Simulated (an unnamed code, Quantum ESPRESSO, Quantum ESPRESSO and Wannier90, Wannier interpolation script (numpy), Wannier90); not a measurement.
## Berry curvature and Hall response of Fe3Ge

Wanted: a Wannier model of Fe3Ge with spin–orbit coupling, checked against the run, and its Hall response.

Program: Quantum ESPRESSO and Wannier90. Level of theory: PBEsol, plane waves, spinors with spin–orbit coupling; Wannier interpolation. Results are calculated unless marked as measured.

## (1) The starting structure

It takes space group Fm-3m (No. 225, cubic). Conventional cell: a = 5.751 Å, b = 5.751 Å, c = 5.751 Å, α = 90.00°, β = 90.00°, γ = 90.00°. Nearest to Fe lie 8 Fe at 2.49 Å. Fe has 4 Ge at 2.49 Å and 4 Fe at 2.49 Å nearest. Ge has 8 Fe at 2.49 Å nearest. Farther neighbours are not listed.

The cell is taken from the Materials Project. The cell comes from a database of computed structures and need not be a phase that has been made.

## (2) SCF on spinors

Anomalous and spin Hall currents need spin–orbit coupling here, so the states are spinors from the start. The run fixes the density and the energy scale for the windows of the Wannier step. With the coupling on, the direction of the moments lowers the symmetry and decides which components may be finite.

Starting order: parallel moments, majority spin along (0.00, 0.00, 1.00).

Input file scf.in:

```
&control
  calculation = 'scf', prefix = 'w', outdir = './tmp', pseudo_dir = './pseudo'
/
&system
  ibrav = 0, nat = 4, ntyp = 2
  ecutwfc = 68
  occupations = 'smearing', smearing = 'fd', degauss = 0.003675
  nbnd = 99
  noncolin = .true., lspinorb = .true.
  starting_magnetization(1) = 0.262, angle1(1) = 0.0000, angle2(1) = 0.0000
/
&electrons
  conv_thr = 1e-09, mixing_beta = 0.4, mixing_mode = 'plain', electron_maxstep = 100
/
CELL_PARAMETERS angstrom
 0.00000000 2.87558543 2.87558543
 2.87558543 0.00000000 2.87558543
 2.87558543 2.87558543 0.00000000
ATOMIC_SPECIES
 Fe 1.0 Fe.upf
 Ge 1.0 Ge.upf
ATOMIC_POSITIONS crystal
 Fe 0.50000000 0.50000000 0.50000000
 Fe 0.25000000 0.25000000 0.25000000
 Fe 0.75000000 0.75000000 0.75000000
 Ge 0.00000000 0.00000000 0.00000000
K_POINTS automatic
 5 5 5 0 0 0
```

On the command line:

```console
OMP_NUM_THREADS=1 mpirun -n 4 pw.x -nk 4 -in scf.in > scf.out
```

Log:

```text
[excerpt: banner, timings and solver notes left out]
Program PWSCF v.7.5 starts
     bravais-lattice index     =            0
     lattice parameter (alat)  =       7.6849  a.u.
     unit-cell volume          =     320.9264 (a.u.)^3
     number of atoms/cell      =            4
     number of atomic types    =            2
     number of electrons       =        62.00
     number of Kohn-Sham states=           99
     kinetic-energy cutoff     =      68.0000  Ry
     charge density cutoff     =     272.0000  Ry
     scf convergence threshold =      1.0E-09
     mixing beta               =       0.4000
     number of iterations used =            8  plain     mixing
     Exchange-correlation= PBESOL
                           (   1   4  10   8   0   0   0)
     Noncollinear calculation with spin-orbit
     celldm(1)=   7.684934  celldm(2)=   0.000000  celldm(3)=   0.000000
     celldm(4)=   0.000000  celldm(5)=   0.000000  celldm(6)=   0.000000
     crystal axes: (cart. coord. in units of alat)
               a(1) = (   0.000000   0.707107   0.707107 )
               a(2) = (   0.707107   0.000000   0.707107 )
               a(3) = (   0.707107   0.707107   0.000000 )
     reciprocal axes: (cart. coord. in units 2 pi/alat)
               b(1) = ( -0.707107  0.707107  0.707107 )
               b(2) = (  0.707107 -0.707107  0.707107 )
               b(3) = (  0.707107  0.707107 -0.707107 )
     PseudoPot. # 1 for Fe read from file:
     ./pseudo/Fe.upf
     Pseudo is Norm-conserving + core correction, Zval = 16.0
     Generated using ONCVPSP code by D. R. Hamann
     PseudoPot. # 2 for Ge read from file:
     ./pseudo/Ge.upf
     Pseudo is Norm-conserving + core correction, Zval = 14.0
     Generated using ONCVPSP code by D. R. Hamann
     atomic species   valence    mass     pseudopotential
     Fe               16.00     1.00000     Fe( 1.00)
     Ge               14.00     1.00000     Ge( 1.00)
     16 Sym. Ops., with inversion, found
   Cartesian axes
     site n.     atom                  positions (alat units)
         1        Fe     tau(   1) = (   0.7071068   0.7071068   0.7071068  )
         2        Fe     tau(   2) = (   0.3535534   0.3535534   0.3535534  )
         3        Fe     tau(   3) = (   1.0606602   1.0606602   1.0606602  )
         4        Ge     tau(   4) = (   0.0000000   0.0000000   0.0000000  )
     number of k points=    18  Fermi-Dirac smearing, width (Ry)=  0.0037
                       cart. coord. in units 2pi/alat
[... cut ...]
    17.5255  17.8155  17.9067  17.9279  17.9733  18.0540  18.4465  18.5752
    18.7422  19.3860  19.6771  19.7737  19.9558  20.0897  20.4424  20.4804
    23.4863  24.1923  24.7915  25.1746  25.7088  26.0369  28.1164  28.6154
    29.0664  29.4255  29.5512  30.0800  32.4299  32.9681  32.9781  33.3691
    33.7429  34.0039  34.0464  34.4234  35.7070  36.0263  37.2871  37.7035
    38.0931  38.5361  39.2415
          k = 0.7071-0.1414-0.4243 (  3064 PWs)   bands (ev):
   -69.7287 -69.0083 -69.0062 -66.9992 -66.9944 -66.9471 -36.6434 -36.2092
   -35.9513 -35.9308 -35.5901 -35.5269 -35.4117 -34.7406 -34.7357 -33.4293
   -33.4063 -33.3757 -33.0005 -32.9717 -32.9282 -32.6515 -32.6230 -32.5434
    -6.3781  -6.3740  -6.3734  -6.3682  -5.8051  -5.8007  -5.7908  -5.7871
    -5.7795  -5.7766   8.8762   8.9520  12.3848  12.7479  13.3153  13.7887
    14.0732  14.6421  14.6880  15.2797  15.3955  15.4526  16.0375  16.0486
    16.2396  16.3410  16.6845  16.8433  16.9163  16.9456  17.0361  17.1921
    17.5217  17.8217  17.8917  17.9359  17.9756  18.0602  18.4474  18.5742
    18.7412  19.3868  19.6752  19.7733  19.9496  20.0945  20.4420  20.4823
    23.4861  24.1924  24.7929  25.1708  25.7134  26.0346  28.1161  28.6164
    29.0654  29.4267  29.5504  30.0799  32.4299  32.9682  32.9779  33.3695
    33.7423  34.0063  34.0444  34.4234  35.7070  36.0262  37.2871  37.7035
    38.0932  38.5360  39.2416
     the Fermi energy is    18.5261 ev
!    total energy              =    -929.51972276 Ry
     estimated scf accuracy    <          8.8E-10 Ry
     smearing contrib. (-TS)   =      -0.00170901 Ry
     internal energy E=F+TS    =    -929.51801375 Ry
     The total energy is F=E-TS. E is the sum of the following terms:
     one-electron contribution =    -359.51876747 Ry
     hartree contribution      =     223.66326327 Ry
     xc contribution           =    -149.05643383 Ry
     ewald contribution        =    -644.60607572 Ry
     total magnetization       =    -0.00     0.00     6.19 Bohr mag/cell
     absolute magnetization    =     6.62 Bohr mag/cell
     convergence has been achieved in  14 iterations
     XML data file, charge density, pseudopotentials, collected wavefunctions
     Called by init_run:
     Called by electrons:
     Called by c_bands:
     Called by *egterg:
     Called by h_psi:
                                        0.00s GPU  (     253 calls)
     General routines
     Parallel routines
=------------------------------------------------------------------------------=
   JOB DONE.
=------------------------------------------------------------------------------=
=------------------------------------------------------------------------------=
   JOB DONE.
=------------------------------------------------------------------------------=
```

The job ended after 3.9 min (4 MPI ranks of Arm Neoverse N1, shared host; 16 min of CPU time).

Numbers from this step:

```
Fermi energy           : 18.53 eV
magnetization          : 0, 0, 6.19 μB
absolute magnetization : 6.62 μB
```

Spin moment in the sphere by atom:

| atom | x (μB) | y (μB) | z (μB) | size |
| --- | --- | --- | --- | --- |
| Fe1 | 0.00 | 0.00 | 2.57 | 2.57 |
| Fe2 | 0.00 | 0.00 | 1.89 | 1.89 |
| Fe3 | 0.00 | 0.00 | 1.89 | 1.89 |
| Ge4 | 0.00 | 0.00 | -0.05 | 0.05 |

The run ends ferromagnetic, in the typed pattern.

## (3) States along a path

A path that lies mostly off the mesh serves as the test of the interpolation.

Input file bands.in:

```
&control
  calculation = 'bands', prefix = 'w', outdir = './tmp', pseudo_dir = './pseudo', verbosity = 'low'
/
&system
  ibrav = 0, nat = 4, ntyp = 2
  ecutwfc = 68
  occupations = 'smearing', smearing = 'fd', degauss = 0.003675
  nbnd = 99
  noncolin = .true., lspinorb = .true.
  starting_magnetization(1) = 0.262, angle1(1) = 0.0000, angle2(1) = 0.0000
/
&electrons
  conv_thr = 1e-09, mixing_beta = 0.4, mixing_mode = 'plain', electron_maxstep = 100, diago_full_acc = .true.
/
CELL_PARAMETERS angstrom
 0.00000000 2.87558543 2.87558543
 2.87558543 0.00000000 2.87558543
 2.87558543 2.87558543 0.00000000
ATOMIC_SPECIES
 Fe 1.0 Fe.upf
 Ge 1.0 Ge.upf
ATOMIC_POSITIONS crystal
 Fe 0.50000000 0.50000000 0.50000000
 Fe 0.25000000 0.25000000 0.25000000
 Fe 0.75000000 0.75000000 0.75000000
 Ge 0.00000000 0.00000000 0.00000000
K_POINTS crystal_b
6
 0.00000000 0.00000000 0.00000000 10
 0.50000000 0.00000000 0.50000000 10
 0.62500000 0.25000000 0.62500000 10
 0.37500000 0.37500000 0.75000000 10
 0.00000000 0.00000000 0.00000000 10
 0.50000000 0.50000000 0.50000000 10
```

On the command line:

```console
OMP_NUM_THREADS=1 mpirun -n 4 pw.x -nk 4 -in bands.in > bands.out
```

Log:

```text
[excerpt: banner, timings and solver notes left out]
[banner, memory and clock lines left out]
     bravais-lattice index     =            0
     lattice parameter (alat)  =       7.6849  a.u.
     unit-cell volume          =     320.9264 (a.u.)^3
     number of atoms/cell      =            4
     number of atomic types    =            2
     number of electrons       =        62.00
     number of Kohn-Sham states=           99
     kinetic-energy cutoff     =      68.0000  Ry
     charge density cutoff     =     272.0000  Ry
     Exchange-correlation= PBESOL
[...]
16.5673  16.7389  16.7880  16.8888  16.9003  17.0503  17.0609  17.2992
    17.3181  17.4832  17.4977  17.8443  18.0499  18.3168  18.3405  19.6688
    19.6901  19.8928  19.9479  19.9693  21.5824  21.6784  21.7060  22.2452
    23.0298  23.0626  23.0637  23.0704  23.8981  23.9189  26.0000  26.8154
    30.8003  30.8249  30.8604  31.1724  31.1886  31.2065  31.6705  31.7287
    31.9611  32.2454  32.3084  32.3261  38.6585  38.6945  38.7274  38.9280
    38.9618  39.1460  39.5776
     XML data file, pseudopotentials, collected wavefunctions
                                        0.00s GPU  (     494 calls)
                                        0.00s GPU  (     494 calls)
```

Elapsed: 5 min, on 4 MPI ranks.

## (4) Non-self-consistent run

This interface needs every point of a uniform mesh, without symmetry, and many empty states for the outer window.

Input file nscf.in:

```
&control
  calculation = 'nscf', prefix = 'w', outdir = './tmp', pseudo_dir = './pseudo', verbosity = 'low'
/
&system
  ibrav = 0, nat = 4, ntyp = 2
  ecutwfc = 68
  occupations = 'smearing', smearing = 'fd', degauss = 0.003675
  nbnd = 160
  noncolin = .true., lspinorb = .true.
  starting_magnetization(1) = 0.262, angle1(1) = 0.0000, angle2(1) = 0.0000
  nosym = .true., noinv = .true.
/
&electrons
  conv_thr = 1e-09, mixing_beta = 0.4, mixing_mode = 'plain', electron_maxstep = 100, diago_full_acc = .true.
/
CELL_PARAMETERS angstrom
 0.00000000 2.87558543 2.87558543
 2.87558543 0.00000000 2.87558543
 2.87558543 2.87558543 0.00000000
ATOMIC_SPECIES
 Fe 1.0 Fe.upf
 Ge 1.0 Ge.upf
ATOMIC_POSITIONS crystal
 Fe 0.50000000 0.50000000 0.50000000
 Fe 0.25000000 0.25000000 0.25000000
 Fe 0.75000000 0.75000000 0.75000000
 Ge 0.00000000 0.00000000 0.00000000
K_POINTS crystal
64
 0.0000000000 0.0000000000 0.0000000000 0.01562500
 0.0000000000 0.0000000000 0.2500000000 0.01562500
 0.0000000000 0.0000000000 0.5000000000 0.01562500
 ... (the rest of the uniform mesh)
```

On the command line:

```console
OMP_NUM_THREADS=1 mpirun -n 4 pw.x -nk 4 -in nscf.in > nscf.out
```

Log:

```text
[excerpt: banner, timings and solver notes left out]
[banner, memory and clock lines left out]
     bravais-lattice index     =            0
     lattice parameter (alat)  =       7.6849  a.u.
     unit-cell volume          =     320.9264 (a.u.)^3
     number of atoms/cell      =            4
     number of atomic types    =            2
     number of electrons       =        62.00
     number of Kohn-Sham states=          160
     kinetic-energy cutoff     =      68.0000  Ry
     charge density cutoff     =     272.0000  Ry
[...]
50.8329  50.8400  51.0736  51.0779  52.9460  53.1405  53.1850  53.4363
    53.4793  53.4973  53.7680  53.8356  54.1457  54.2341  54.2953  54.4522
    56.8106  57.1631  57.4672  57.5013  57.8546  57.8910  58.4972  58.7993
    58.8302  58.9029  59.1233  59.1508  62.0910  62.1171  62.3210  62.3287
    62.4753  62.5328  62.5392  62.5913  62.6094  62.6601  63.0316  63.0425
     the Fermi energy is    18.6719 ev
     (compare with:    18.5261 eV, computed in scf)
     XML data file, pseudopotentials, collected wavefunctions
                                        0.00s GPU  (     561 calls)
                                        0.00s GPU  (     561 calls)
```

Wall time 11 min (4 MPI ranks).

## (5) Overlaps, projections and spin matrices

Overlaps between neighbouring points give spreads and the position operator; the spin matrices serve the spin current.

Input file pw2wan.in:

```
&inputpp
  outdir = './tmp', prefix = 'w', seedname = 'w'
  write_mmn = .true., write_amn = .true., write_spn = .true., spn_formatted = .true.
/
```

On the command line:

```console
OMP_NUM_THREADS=1 mpirun -n 4 pw2wannier90.x -in pw2wan.in > pw2wannier90.out
```

Log:

```text
[excerpt: banner, timings and solver notes left out]
[banner, memory and clock lines left out]
     Reading nscf_save data
     ./tmp/w.save/
     IMPORTANT: XC functional enforced from input :
     Exchange-correlation= PBESOL
                           (   1   4  10   8   0   0   0)
     Any further DFT definition will be discarded
     Please, verify this is what you really want
     Reading collected, re-writing distributed wavefunctions
      Spin CASE ( non-collinear )
  Wannier mode is: standalone
  -----------------
  *** Reading nnkp
  -----------------
[...]
0.707107    0.707107    0.707107  1  1  1    1.000000
[... cut ...]
  *** Compute  A projections
  Number of local k points =       64
  AMN calculated
  ---------------
  *** Compute  M
  ---------------
  Number of local k points =       64
  MMN calculated
  ------------------
  *** Compute  Spin
  ------------------
  Number of local k points =       64
  SPIN calculated
  *** Orbital terms are not computed
  *** SHC terms are not computed
  ----------------
  *** Write bands
  ----------------
  *** Plot info is not printed
  *** Parity info is not printed
  ------------
  *** Stop pp
  ------------
     Internal routines:
     Internal routines:
```

Wall time 1.9 min (4 MPI ranks); 7.6 min of CPU time.

## (6) Wannier90

Wannier90 first disentangles the subspace, then fixes the gauge.

Input file w.win:

```
num_wann = 62
num_bands = 126
exclude_bands = 1-34
dis_win_max = 61.9
dis_froz_max = 20.53
dis_num_iter = 200
dis_conv_tol = 1e-7
dis_mix_ratio = 0.8
num_iter = 200
conv_tol = 1e-6
conv_window = 4
num_print_cycles = 50
guiding_centres = true
spinors = true
spn_formatted = true
write_u_matrices = true
begin projections
f=0.500000,0.500000,0.500000:s;p;d
f=0.250000,0.250000,0.250000:s;p;d
f=0.750000,0.750000,0.750000:s;p;d
f=0.000000,0.000000,0.000000:s;p
end projections
begin unit_cell_cart
ang
 0.00000000 2.87558543 2.87558543
 2.87558543 0.00000000 2.87558543
 2.87558543 2.87558543 0.00000000
end unit_cell_cart
begin atoms_frac
Fe 0.50000000 0.50000000 0.50000000
Fe 0.25000000 0.25000000 0.25000000
Fe 0.75000000 0.75000000 0.75000000
Ge 0.00000000 0.00000000 0.00000000
end atoms_frac
mp_grid = 4 4 4
begin kpoints
 0.0000000000 0.0000000000 0.0000000000
 0.0000000000 0.0000000000 0.2500000000
 0.0000000000 0.0000000000 0.5000000000
 ... (the rest of the uniform mesh)
end kpoints
```

On the command line:

```console
OMP_NUM_THREADS=1 mpirun -n 4 wannier90.x w > wannier90.out
```

Log:

```text
[excerpt: banners, tables of k-points and intermediate centres left out]
                                    SYSTEM
                                    ------
                              Lattice Vectors (Ang)
                    a_1     0.000000   2.875585   2.875585
                    a_2     2.875585   0.000000   2.875585
                    a_3     2.875585   2.875585   0.000000
                   Unit Cell Volume:      47.55638  (Ang^3)
                        Reciprocal-Space Vectors (Ang^-1)
                    b_1    -1.092505   1.092505   1.092505
                    b_2     1.092505  -1.092505   1.092505
                    b_3     1.092505   1.092505  -1.092505
 *----------------------------------------------------------------------------*
 |   Site       Fractional Coordinate          Cartesian Coordinate (Ang)     |
 +----------------------------------------------------------------------------+
 | fe   1   0.50000   0.50000   0.50000   |    2.87559   2.87559   2.87559    |
 | fe   2   0.25000   0.25000   0.25000   |    1.43779   1.43779   1.43779    |
 | fe   3   0.75000   0.75000   0.75000   |    4.31338   4.31338   4.31338    |
 | ge   1   0.00000   0.00000   0.00000   |    0.00000   0.00000   0.00000    |
 *----------------------------------------------------------------------------*
[... cut ...]
  WF centre and spread   44  (  4.816786,  4.821984,  4.810145 )     0.91760430
  WF centre and spread   45  (  4.308195,  4.306836,  4.300945 )     0.52980470
  WF centre and spread   46  (  4.311762,  4.314781,  4.388615 )     0.59298752
  WF centre and spread   47  (  4.335816,  4.348082,  4.335553 )     0.51958719
  WF centre and spread   48  (  4.330898,  4.323559,  4.312342 )     0.54838820
  WF centre and spread   49  (  4.304324,  4.319451,  4.298463 )     0.51885833
  WF centre and spread   50  (  4.310479,  4.296251,  4.309516 )     0.54794931
  WF centre and spread   51  (  4.324698,  4.274406,  4.310181 )     0.52940235
  WF centre and spread   52  (  4.326440,  4.290895,  4.311858 )     0.59798598
  WF centre and spread   53  (  4.294587,  4.313758,  4.319228 )     0.51884715
  WF centre and spread   54  (  4.289530,  4.338052,  4.257300 )     0.55315564
  WF centre and spread   55  (  0.291744,  0.298025,  0.239673 )     0.94131932
  WF centre and spread   56  (  0.253663, -0.187872, -0.363851 )     0.92652611
  WF centre and spread   57  (  0.063120,  0.061371, -0.472669 )     0.93989823
  WF centre and spread   58  (  0.178624, -0.163540,  0.416202 )     0.92611508
  WF centre and spread   59  ( -0.456107,  0.097341,  0.116903 )     0.94016632
  WF centre and spread   60  ( -0.460589, -0.133959, -0.041153 )     0.92581228
  WF centre and spread   61  (  0.104390, -0.453716,  0.120138 )     0.94023929
  WF centre and spread   62  (  0.032392,  0.480128, -0.012510 )     0.92555577
  Sum of centres and spreads (155.289372,155.278710,155.284403 )    46.63386033
         Spreads (Ang^2)       Omega I      =    37.851570195
        ================       Omega D      =     0.000748475
                               Omega OD     =     8.781541658
    Final Spread (Ang^2)       Omega Total  =    46.633860327
 Writing checkpoint file w.chk... done
 *---------------------------------------------------------------------------*
 |                               PLOTTING                                    |
 *---------------------------------------------------------------------------*
 *===========================================================================*
 *===========================================================================*
 All done: wannier90 exiting
```

Wannier90's subspace iteration was stopped at its cap, which is common practice; the check of the interpolation is the first test of the model.

Read from the output:

| Item | Value |
| --- | --- |
| gauge-invariant spread | 37.85 Å² |
| diagonal spread | 7.48e-4 Å² |
| off-diagonal spread | 8.782 Å² |
| total spread | 46.63 Å² |

(Continued in part 2 of 4.)

[Logs and program files are shortened in this print: banners, set-up blocks, solver, clock and traceback lines can be left out without a mark of their own.]

[Logs are printed without paths, hosts, clocks, repeated set-up lines and the standing remarks that a program may print on its own settings, such as how far it seeks lower states.]

[Hosts, paths, dates, database ids (printed as entryN), source tags and the programs' standing remarks are cut or masked in the printed files.]

[Where a cell is said to come from a database of computed structures, the database is the Materials Project.]

[Lattice constants of own cells that a recipe calls measured were typed without a cited source.]
